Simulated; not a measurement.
The Im polarisability per area against photon energy computed for AsN (model structure).

Computed with an electronic-structure code: DFT, PBE, plane-wave PAW, default files, scalar-relativistic, independent-particle optical response without local fields. Settings: response mesh 12×16×1, line width 0.1 eV, scissors 1 eV, cutoff 420 eV, fixed occupations, geometry relaxed. Values taken over the cell's volume include its vacuum. Excitons and phonon-assisted transitions are missing, and so are local fields.

The Im polarisability per area has structure finer than the step of the table below, so its rows give means over 0.5 eV, whole bins alone (the curve runs from 0 to 20 eV). Peaks (eV: height): E ∥ x 2.60: 6.59, 5.05: 4.23, 6.80: 3.58, 8.50: 3.71, 10.00: 3.53; E ∥ y 3.10: 8.10, 3.90: 4.96, 5.45: 6.05, 6.35: 7.22, 9.20: 4.06.

Table of Im polarisability per area by photon energy; means over each step:

| photon energy (eV) | E ∥ x (Å) | E ∥ y (Å) |
| --- | --- | --- |
| 2.0 | 6.5e-4 | 0 |
| 2.5 | 3.85 | 0.00800 |
| 3.0 | 4.72 | 4.48 |
| 3.5 | 3.38 | 3.37 |
| 4.0 | 2.22 | 4.06 |
| 4.5 | 2.79 | 2.90 |
| 5.0 | 3.77 | 4.10 |
| 5.5 | 3.48 | 5.26 |
| 6.0 | 2.66 | 4.34 |
| 6.5 | 2.86 | 5.01 |
| 7.0 | 2.95 | 2.63 |
| 7.5 | 2.27 | 2.58 |
| 8.0 | 2.26 | 2.92 |
| 8.5 | 3.04 | 2.85 |
| 9.0 | 2.18 | 3.57 |
| 9.5 | 2.16 | 2.98 |
| 10.0 | 2.96 | 2.85 |
| 10.5 | 1.60 | 2.52 |
| 11.0 | 1.03 | 1.68 |
| 11.5 | 1.09 | 1.11 |
| 12.0 | 1.33 | 1.09 |
| 12.5 | 0.791 | 0.727 |
| 13.0 | 0.820 | 0.622 |
| 13.5 | 0.891 | 0.616 |
| 14.0 | 1.01 | 0.457 |
| 14.5 | 0.791 | 0.470 |
| 15.0 | 0.683 | 0.393 |
| 15.5 | 0.557 | 0.374 |
| 16.0 | 0.544 | 0.352 |
| 16.5 | 0.452 | 0.280 |
| 17.0 | 0.419 | 0.240 |
| 17.5 | 0.313 | 0.248 |
| 18.0 | 0.358 | 0.238 |
| 18.5 | 0.291 | 0.188 |
| 19.0 | 0.249 | 0.167 |
| 19.5 | 0.178 | 0.177 |

**Question.** What are the main numbers here, and why do they look so?

Distinct peaks of the Im polarisability per area (E ∥ x) stand at 2.60, 5.05, 6.80, 8.50 and 10.00 eV; the one at 2.6 eV is strongest. It passes 3 % of its top at 2.35 eV. Light drives vertical transitions, so the absorption sets in only above the least direct gap, 2.46 eV, apart from the broadening.

The run (SCF and optical response, PBE, AsN, 4 atoms, k-mesh 7×9×1, cutoff 420 eV, dense mesh 12×16×1) took 46 s on 4 threads of Intel Xeon Platinum 8488C (Sapphire Rapids), shared host.

[Hosts, paths, dates, database ids (printed as entryN), source tags and the programs' standing remarks are cut or masked in the printed files.]
